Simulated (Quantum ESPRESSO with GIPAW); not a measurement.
# LiTaO3: NMR parameters from first principles

Aim: the magnetic shielding of every site in LiTaO3.

Method: DFT, PBEsol, plane-wave PAW (pslibrary 1.0.0 recipes), scalar-relativistic, GIPAW; a patched development version of the program, in Quantum ESPRESSO with GIPAW 8.0dev (patched build).

**1. Set-up**

It takes space group R3c (No. 161, trigonal). Conventional cell: a = 5.154 Å, b = 5.154 Å, c = 13.783 Å, α = 90.00°, β = 90.00°, γ = 120.00°. Nearest to Ta lie 6 O at 1.91 to 2.05 Å. O has 2 Ta at 1.91 to 2.05 Å and 2 Li at 2.06 to 2.30 Å nearest. Nearest to Li lie 6 O at 2.06 to 2.30 Å. Farther neighbours and most contacts between anions are not listed.

The cell is an entry of the Crystallography Open Database; it need not be the form that is stable at ambient conditions.

This structure had its atoms relaxed beforehand (DFT, PBEsol, plane-wave PAW (pslibrary 1.0.0 recipes), Quantum ESPRESSO with GIPAW), starting from the database entry, since shieldings follow bond lengths closely.

**2. Self-consistent run**

The shielding is a linear response of the occupied states, which this run provides. It is converged far beyond what an energy needs, since the response uses the wavefunctions themselves. No empty states are asked for: the response is solved without them. The mesh has a spacing of 0.30 Å⁻¹ at most. The PAW files were made with ld1.x from the pslibrary 1.0.0 recipes, with GIPAW reconstruction switched on.

scf.in reads:

```
&control
  calculation = 'scf'
  prefix = 'x'
  outdir = './tmp/'
  pseudo_dir = './'
/
&system
  ibrav = 0
  nat = 10
  ntyp = 3
  ecutwfc = 55
  ecutrho = 330
  nbnd = 34
/
&electrons
  conv_thr = 1.0d-10
  mixing_beta = 0.7
  electron_maxstep = 100
/
ATOMIC_SPECIES
  Ta 180.948 Ta.pbesol-spn-kjpaw_psl.1.0.0-gipaw.UPF
  O 15.999 O.pbesol-n-kjpaw_psl.1.0.0-gipaw.UPF
  Li 6.940 Li.pbesol-sl-kjpaw_psl.1.0.0-gipaw.UPF
CELL_PARAMETERS angstrom
  2.57700000 1.48783164 4.59433333
  -2.57700000 1.48783164 4.59433333
  0.00000000 -2.97566329 4.59433333
ATOMIC_POSITIONS crystal
  Ta 0.49930262 0.49930262 0.49930262
  Ta -0.00069738 -0.00069738 -0.00069738
  O 0.62211408 0.22765869 0.86056769
  O 0.86056769 0.62211408 0.22765869
  O 0.22765869 0.86056769 0.62211408
  O 0.36056769 0.72765869 0.12211408
  O 0.72765869 0.12211408 0.36056769
  O 0.12211408 0.36056769 0.72765869
  Li 0.78145692 0.78145692 0.78145692
  Li 0.28145692 0.28145692 0.28145692
K_POINTS automatic
  5 5 5 0 0 0
```

The run is started by

```
mpirun -np 4 pw.x -nk 4 -in scf.in > scf.out
```

Output:

```text
using ibrav=0 with symmetry is DISCOURAGED, use correct ibrav instead

     bravais-lattice index     =            0
     lattice parameter (alat)  =      10.3440  a.u.
     unit-cell volume          =     713.2447 (a.u.)^3
     number of atoms/cell      =           10
     number of atomic types    =            3
     number of electrons       =        68.00
     number of Kohn-Sham states=           34
     kinetic-energy cutoff     =      55.0000  Ry
     charge density cutoff     =     330.0000  Ry
     scf convergence threshold =      1.0E-10
     mixing beta               =       0.7000
     number of iterations used =            8  plain     mixing
     Exchange-correlation= SLA-PW-PSX-PSC
                           (   1   4  10   8   0   0   0)
[...]
Ta               13.00   180.94800     Ta( 1.00)
     O                 6.00    15.99900     O ( 1.00)
     Li                3.00     6.94000     Li( 1.00)

      6 Sym. Ops. (no inversion) found ( 3 have fractional translation)
[...]
number of k points=    19
[...]
Dense  grid:    72105 G-vectors     FFT dimensions: (  60,  60,  60)

     Smooth grid:    39287 G-vectors     FFT dimensions: (  50,  50,  50)

     Check: negative core charge=   -0.000002

     Initial potential from superposition of free atoms

     starting charge      67.9888, renormalised to      68.0000
     Starting wfcs are   54 randomized atomic wfcs

     Self-consistent Calculation

     iteration #  1     ecut=    55.00 Ry     beta= 0.70
     Davidson diagonalization with overlap
     ethr =  1.00E-02,  avg # of iterations =  1.0

     total energy              =   -1711.75662822 Ry
     estimated scf accuracy    <       3.35567378 Ry

     iteration #  2     ecut=    55.00 Ry     beta= 0.70
     Davidson diagonalization with overlap
     ethr =  4.93E-03,  avg # of iterations =  7.8

     total energy              =   -1713.10384821 Ry
     estimated scf accuracy    <       4.52871210 Ry

     iteration #  3     ecut=    55.00 Ry     beta= 0.70
     Davidson diagonalization with overlap
     ethr =  4.93E-03,  avg # of iterations =  2.2

     total energy              =   -1712.71652842 Ry
     estimated scf accuracy    <       1.17755553 Ry

[...]
c_bands:  2 eigenvalues not converged
[...]
total energy              =   -1713.74848669 Ry
[...]
iteration # 54     ecut=    55.00 Ry     beta= 0.70
     Davidson diagonalization with overlap
     ethr =  3.27E-13,  avg # of iterations =  1.9

     total energy              =   -1713.74848669 Ry
     estimated scf accuracy    <          1.1E-10 Ry

     iteration # 55     ecut=    55.00 Ry     beta= 0.70
     Davidson diagonalization with overlap
     ethr =  1.68E-13,  avg # of iterations =  7.3

     End of self-consistent calculation
     [one-electron energies left out]

!    total energy              =   -1713.74848669 Ry
     total all-electron energy =    -63332.353714 Ry
     estimated scf accuracy    <          2.2E-11 Ry

     The total energy is the sum of the following terms:
     one-electron contribution =    -142.06913043 Ry
     hartree contribution      =     105.92833951 Ry
     xc contribution           =    -132.34262491 Ry
     ewald contribution        =    -328.77802984 Ry
     one-center paw contrib.   =   -1216.48704101 Ry

     convergence has been achieved in  55 iterations
[...]
JOB DONE.
```

The job ended after 3.1 min (4 MPI ranks of Arm Neoverse V1, shared host; peak memory 0.73 GiB; 12 min of CPU time).

It converged in 55 cycles to an estimated accuracy of 2e-11 Ry, on 19 irreducible k-points.

**3. GIPAW: job nmr**

The job finds the current that a weak uniform field induces (applied as a long wave, q_gipaw) and the field that this current makes at each nucleus. On atoms with p or d valence electrons much of the paramagnetic part arises close to the nucleus, where the PAW partial waves rebuild the true states. pawproj makes the reconstruction use the PAW data sets' own projectors.

nmr.in reads:

```
&inputgipaw
  job = 'nmr'
  prefix = 'x'
  tmp_dir = './tmp/'
  restart_mode = 'from_scratch'
  verbosity = 'low'
  q_gipaw = 0.01
  spline_ps = .true.
  conv_threshold = 1.0d-11
  use_nmr_macroscopic_shape = .false.
  pawproj(1) = .true.
  pawproj(2) = .true.
  pawproj(3) = .true.
/
```

The run is started by

```
mpirun -np 4 gipaw.x -in nmr.in > nmr.out
```

Output:

```text
[banner, memory and clock lines left out]
[a note of our patched build left out]

     Parallelizing q-star over 1 images

     IMPORTANT: XC functional enforced from input :
     Exchange-correlation= PBESOL
                           (   1   4  10   8   0   0   0)
     Any further DFT definition will be discarded
     Please, verify this is what you really want

     Check: negative core charge=   -0.000002
[...]
WARNING: some symmetry operations do not permute x, y and z, so the susceptibility and the shape term are
     wrong: all shieldings move alike (in wurtzite BN nosym gave 13 and 6 ppm more at 3 and 6 points an axis).
     Run pw.x with nosym, and raise the mesh until the susceptibility stays

     alpha_pv=    133.8091 eV

     spline_ps is .false., expect some extrapolation errors

     q-space interpolation up to    66.00 Rydberg

     GIPAW job: nmr
     NMR macroscopic correction: no
[...]
Computing the magnetic susceptibility     isolve=0    ethr=  0.1000E-10
     Starting from scratch
     k-point #    1 of    19      pool #  1    cpu time:       1.3
[...]
End of magnetic susceptibility calculation

     f-sum rule (1st term):
           -68.3326         -0.0000          0.0000
             0.0000        -68.3326         -0.0000
             0.0000         -0.0000        -68.3299

     f-sum rule (2nd term):
            -1.6696          0.0000          0.0000
             0.0000         -1.6696         -0.0000
            -0.0000         -0.0000         -1.6761

     f-sum rule (should be   -69.9984):
           -70.0022         -0.0000          0.0000
             0.0000        -70.0022         -0.0000
             0.0000         -0.0000        -70.0060

[... susceptibilities left out ...]
     Contributions to the NMR chemical shifts: -------------------------------

     Macroscopic shape contribution in ppm:                    0.00
             0.0000          0.0000          0.0000
             0.0000          0.0000          0.0000
             0.0000          0.0000          0.0000

     Core contribution in ppm:

     Atom  1  Ta  pos: ( -0.000000 -0.000000  1.257242)  core sigma:        9173.71
     Atom  2  Ta  pos: ( -0.000000  0.000000 -0.001756)  core sigma:        9173.71
     Atom  3  O   pos: (  0.185705 -0.236845  1.435543)  core sigma:         270.50
     Atom  4  O   pos: (  0.112261  0.279248  1.435543)  core sigma:         270.50
     Atom  5  O   pos: ( -0.297966 -0.042403  1.435543)  core sigma:         270.50
     Atom  6  O   pos: ( -0.172822  0.229407  1.015877)  core sigma:         270.50
     Atom  7  O   pos: (  0.285083  0.034965  1.015877)  core sigma:         270.50
     Atom  8  O   pos: ( -0.112261 -0.264372  1.015877)  core sigma:         270.50
     Atom  9  Li  pos: (  0.000000 -0.000000  1.967705)  core sigma:           0.00
     Atom 10  Li  pos: (  0.000000 -0.000000  0.708707)  core sigma:           0.00

     Bare contribution in ppm:

     Atom  1  Ta  pos: ( -0.000000 -0.000000  1.257242)  bare sigma:         -19.36
[...]
Atom  2  Ta  pos: ( -0.000000  0.000000 -0.001756)  bare sigma:         -19.36
[...]
Atom  3  O   pos: (  0.185705 -0.236845  1.435543)  bare sigma:         -38.25
[...]
Atom  4  O   pos: (  0.112261  0.279248  1.435543)  bare sigma:         -38.25
[...]
Atom  5  O   pos: ( -0.297966 -0.042403  1.435543)  bare sigma:         -38.25
[...]
Atom  6  O   pos: ( -0.172822  0.229407  1.015877)  bare sigma:         -38.25
[...]
Atom  7  O   pos: (  0.285083  0.034965  1.015877)  bare sigma:         -38.25
[...]
Atom  8  O   pos: ( -0.112261 -0.264372  1.015877)  bare sigma:         -38.25
[...]
Atom  9  Li  pos: (  0.000000 -0.000000  1.967705)  bare sigma:          15.98
[...]
Atom 10  Li  pos: (  0.000000 -0.000000  0.708707)  bare sigma:          15.98
[...]
Diamagnetic contribution in ppm:

     Atom  1  Ta  pos: ( -0.000000 -0.000000  1.257242)  dia sigma:         -73.70
[...]
Atom  2  Ta  pos: ( -0.000000  0.000000 -0.001756)  dia sigma:         -73.70
[...]
Atom  3  O   pos: (  0.185705 -0.236845  1.435543)  dia sigma:          17.67
[...]
Atom  4  O   pos: (  0.112261  0.279248  1.435543)  dia sigma:          17.67
[...]
Atom  5  O   pos: ( -0.297966 -0.042403  1.435543)  dia sigma:          17.67
[...]
Atom  6  O   pos: ( -0.172822  0.229407  1.015877)  dia sigma:          17.67
[...]
Atom  7  O   pos: (  0.285083  0.034965  1.015877)  dia sigma:          17.67
[...]
Atom  8  O   pos: ( -0.112261 -0.264372  1.015877)  dia sigma:          17.67
[...]
Atom  9  Li  pos: (  0.000000 -0.000000  1.967705)  dia sigma:          70.22
[...]
Atom 10  Li  pos: (  0.000000 -0.000000  0.708707)  dia sigma:          70.22
[...]
Paramagnetic contribution in ppm:

     Atom  1  Ta  pos: ( -0.000000 -0.000000  1.257242)  para sigma:       -8185.38
[...]
Atom  2  Ta  pos: ( -0.000000  0.000000 -0.001756)  para sigma:       -8185.38
[...]
Atom  3  O   pos: (  0.185705 -0.236845  1.435543)  para sigma:        -159.68
[...]
Atom  4  O   pos: (  0.112261  0.279248  1.435543)  para sigma:        -159.68
[...]
Atom  5  O   pos: ( -0.297966 -0.042403  1.435543)  para sigma:        -159.68
[...]
Atom  6  O   pos: ( -0.172822  0.229407  1.015877)  para sigma:        -159.68
[...]
Atom  7  O   pos: (  0.285083  0.034965  1.015877)  para sigma:        -159.68
[...]
Atom  8  O   pos: ( -0.112261 -0.264372  1.015877)  para sigma:        -159.68
[...]
Atom  9  Li  pos: (  0.000000 -0.000000  1.967705)  para sigma:          -1.50
[...]
Atom 10  Li  pos: (  0.000000 -0.000000  0.708707)  para sigma:          -1.50
[...]
Paramagnetic US occ-occ contribution in ppm:

     Atom  1  Ta  pos: ( -0.000000 -0.000000  1.257242)  para_oo sigma:         -43.14
[...]
Atom  2  Ta  pos: ( -0.000000  0.000000 -0.001756)  para_oo sigma:         -43.14
[...]
Atom  3  O   pos: (  0.185705 -0.236845  1.435543)  para_oo sigma:           0.80
[...]
Atom  4  O   pos: (  0.112261  0.279248  1.435543)  para_oo sigma:           0.80
[...]
Atom  5  O   pos: ( -0.297966 -0.042403  1.435543)  para_oo sigma:           0.80
[...]
Atom  6  O   pos: ( -0.172822  0.229407  1.015877)  para_oo sigma:           0.80
[...]
Atom  7  O   pos: (  0.285083  0.034965  1.015877)  para_oo sigma:           0.80
[...]
Atom  8  O   pos: ( -0.112261 -0.264372  1.015877)  para_oo sigma:           0.80
[...]
Atom  9  Li  pos: (  0.000000 -0.000000  1.967705)  para_oo sigma:          -0.00
[...]
Atom 10  Li  pos: (  0.000000 -0.000000  0.708707)  para_oo sigma:          -0.00
[...]
Paramagnetic US L_R Q_R contribution in ppm:

     Atom  1  Ta  pos: ( -0.000000 -0.000000  1.257242)  para_lq sigma:        2160.75
[...]
Atom  2  Ta  pos: ( -0.000000  0.000000 -0.001756)  para_lq sigma:        2160.75
[...]
Atom  3  O   pos: (  0.185705 -0.236845  1.435543)  para_lq sigma:        -208.46
[...]
Atom  4  O   pos: (  0.112261  0.279248  1.435543)  para_lq sigma:        -208.46
[...]
Atom  5  O   pos: ( -0.297966 -0.042403  1.435543)  para_lq sigma:        -208.46
[...]
Atom  6  O   pos: ( -0.172822  0.229407  1.015877)  para_lq sigma:        -208.46
[...]
Atom  7  O   pos: (  0.285083  0.034965  1.015877)  para_lq sigma:        -208.46
[...]
Atom  8  O   pos: ( -0.112261 -0.264372  1.015877)  para_lq sigma:        -208.46
[...]
Atom  9  Li  pos: (  0.000000 -0.000000  1.967705)  para_lq sigma:          -0.16
[...]
Atom 10  Li  pos: (  0.000000 -0.000000  0.708707)  para_lq sigma:          -0.16
[...]
Total NMR chemical shifts in ppm: ---------------------------------------
     (adopting the Simpson convention for anisotropy and asymmetry)-----------

     Atom  1  Ta  pos: ( -0.000000 -0.000000  1.257242)  Total sigma:        3012.88
          3044.6732        -46.9436         -0.0000
            46.9436       3044.6732         -0.0000
             0.0000         -0.0000       2949.2907

     Ta      1    anisotropy:    -95.38    eta:    0.0000
[...]
Atom  2  Ta  pos: ( -0.000000  0.000000 -0.001756)  Total sigma:        3012.88
[... its tensor is left out ...]
     Atom  3  O   pos: (  0.185705 -0.236845  1.435543)  Total sigma:        -117.42
          -121.1881       -109.4221        103.9659
          -114.0092       -114.7890        -76.4921
           107.3745        -88.2626       -116.2770

     O       3    anisotropy:    300.26    eta:    0.1977
[...]
Atom  4  O   pos: (  0.112261  0.279248  1.435543)  Total sigma:        -117.42
[... its tensor is left out ...]
     Atom  5  O   pos: ( -0.297966 -0.042403  1.435543)  Total sigma:        -117.42
[... its tensor is left out ...]
     Atom  6  O   pos: ( -0.172822  0.229407  1.015877)  Total sigma:        -117.42
[... its tensor is left out ...]
     Atom  7  O   pos: (  0.285083  0.034965  1.015877)  Total sigma:        -117.42
[... its tensor is left out ...]
     Atom  8  O   pos: ( -0.112261 -0.264372  1.015877)  Total sigma:        -117.42
[... its tensor is left out ...]
     Atom  9  Li  pos: (  0.000000 -0.000000  1.967705)  Total sigma:          84.53
            85.3932          0.5230          0.0000
            -0.5230         85.3932          0.0000
             0.0000          0.0000         82.8063

     Li      9    anisotropy:     -2.59    eta:    0.0000
[...]
Atom 10  Li  pos: (  0.000000 -0.000000  0.708707)  Total sigma:          84.53
[... its tensor is left out ...]
```

The job ended after 20 min (4 MPI ranks; peak memory 0.43 GiB; 79 min of CPU time).

The f-sum rule is met to 0.0076 of 70.0 (0.01 %). Converged shieldings require that this miss be small, but a small miss does not prove them. gipaw.x warns that with these symmetry operations the susceptibility and the shape term are unreliable; the other terms are not touched.

From the symmetric part of each tensor, with principal values σ11 ≤ σ22 ≤ σ33: σ_iso is their mean, the span is σ33 − σ11 and the skew 3(σ_iso − σ22)/span. (gipaw.x prints an anisotropy in another convention.)

```
site  atom no.  atoms in cell  σ_iso (ppm)  span (ppm)   skew
  Ta         1              2         3013          95  -1.00
   O         3              6       -117.4       320.0   0.75
  Li         9              2        84.53        2.59  -1.00
```

The macroscopic shape term is switched off. For a spherical sample the valence susceptibility of this run would add about 3 ppm to every site, a rough estimate, since the susceptibility converges slowly and lacks part of the PAW terms, above all in hexagonal and trigonal cells. Differences within the crystal don't depend on it, but shieldings of different compounds can't be compared to better than a few ppm without it.

An axis of order three or more runs through Ta and Li, so two principal values coincide and the skew is ±1. In this run the largest span is that of O (site symmetry 1), with principal values -237.3, -197.7 and 82.8 ppm.

How the isotropic values are made up (ppm). The core part is that of the free atom's core; bare is the current of the smooth valence states; the last two are what the PAW spheres add to the diamagnetic and the paramagnetic current:

```
site    core   bare  reconstruction, dia  reconstruction, para
  Ta  9173.7  -19.4                -73.7               -6067.8
   O   270.5  -38.3                 17.7                -367.3
  Li     0.0   16.0                 70.2                  -1.7
```

7Li, 17O and 181Ta also have a quadrupolar coupling here. It is not given: on PAW files the efg job of this gipaw.x leaves out the augmentation charge of neighbouring atoms and can miss by tens of per cent.

**4. Sites, surroundings and shifts**

A shielding is counted from the bare nucleus and a shift from a reference compound, with the opposite sign. Here the reference is a mean over several measured solids, with the slope held at one.

To turn shieldings into shifts, lines fitted to measured solids are used. 7Li: δ = (87.45 − σ), zero at aqueous Li+, fitted to 8 measured values, from Li2CO3, Li2O, Li2S, Li2Si2O5, LiBr, LiCl, LiF and LiPF6, with a scatter of 0.96 ppm r.m.s., with σ taken with the shape term of a sphere (3.3 ppm here). Kinds of site that fitted badly were split off after the misses were seen, so the scatter is that of the points kept.

Covalently bonded atoms count as neighbours within 1.18 times the sum of their radii. Otherwise a cation's neighbours lie within 1.2 times its shortest bond (1.3 for large cations, each anion's radius taken off where they differ), and an anion's are the cations that count it.

```
site  atom no.  atoms in cell     surroundings     bonds (Å)  δ_iso (ppm)
  Ta         1              2             TaO6  1.91 to 2.05            -
   O         3              6  bound to Ta2Li2  1.91 to 2.30            -
  Li         9              2             LiO6  2.06 to 2.30        -0.43
```

**5. Results**

| Item | Value |
| --- | --- |
| 7Li shift | -0.43 ppm |
| 17O shielding without shape term | -117.4 ppm |
| 181Ta shielding without shape term | 3013 ppm |

What this shows: 7Li has one site (LiO6), with isotropic shift -0.43 ppm. No sound run at another cutoff or mesh is at hand, so convergence rests on the f-sum rule and on experience with these files. Spin-orbit coupling is missing, which matters for Ta and for the light atoms bound to such centres. The scalar-relativistic files are used with non-relativistic response operators, which weighs most on the heavy atoms' own shieldings. This build of gipaw.x prints that it is not audited and that its numbers are no references by themselves. It also reports spline_ps as false although the input sets it; why was not traced. The sphere term behind these shifts is unreliable in hexagonal and trigonal cells, by up to a few ppm. pw.x warned of eigenvalues not converged in some cycles of 4 ground-state runs, which then met the threshold.

[Banner, clock, file and message-heading lines were taken out of the pw.x and gipaw.x logs.]

[Logs are printed without paths, hosts, clocks, repeated set-up lines and the standing remarks that a program may print on its own settings, such as how far it seeks lower states.]

[Hosts, paths, dates, database ids (printed as entryN), source tags and the programs' standing remarks are cut or masked in the printed files.]

[Where no reference line passes its bar on scatter, no shift is given, so a measured shift of this compound may stand uncompared.]
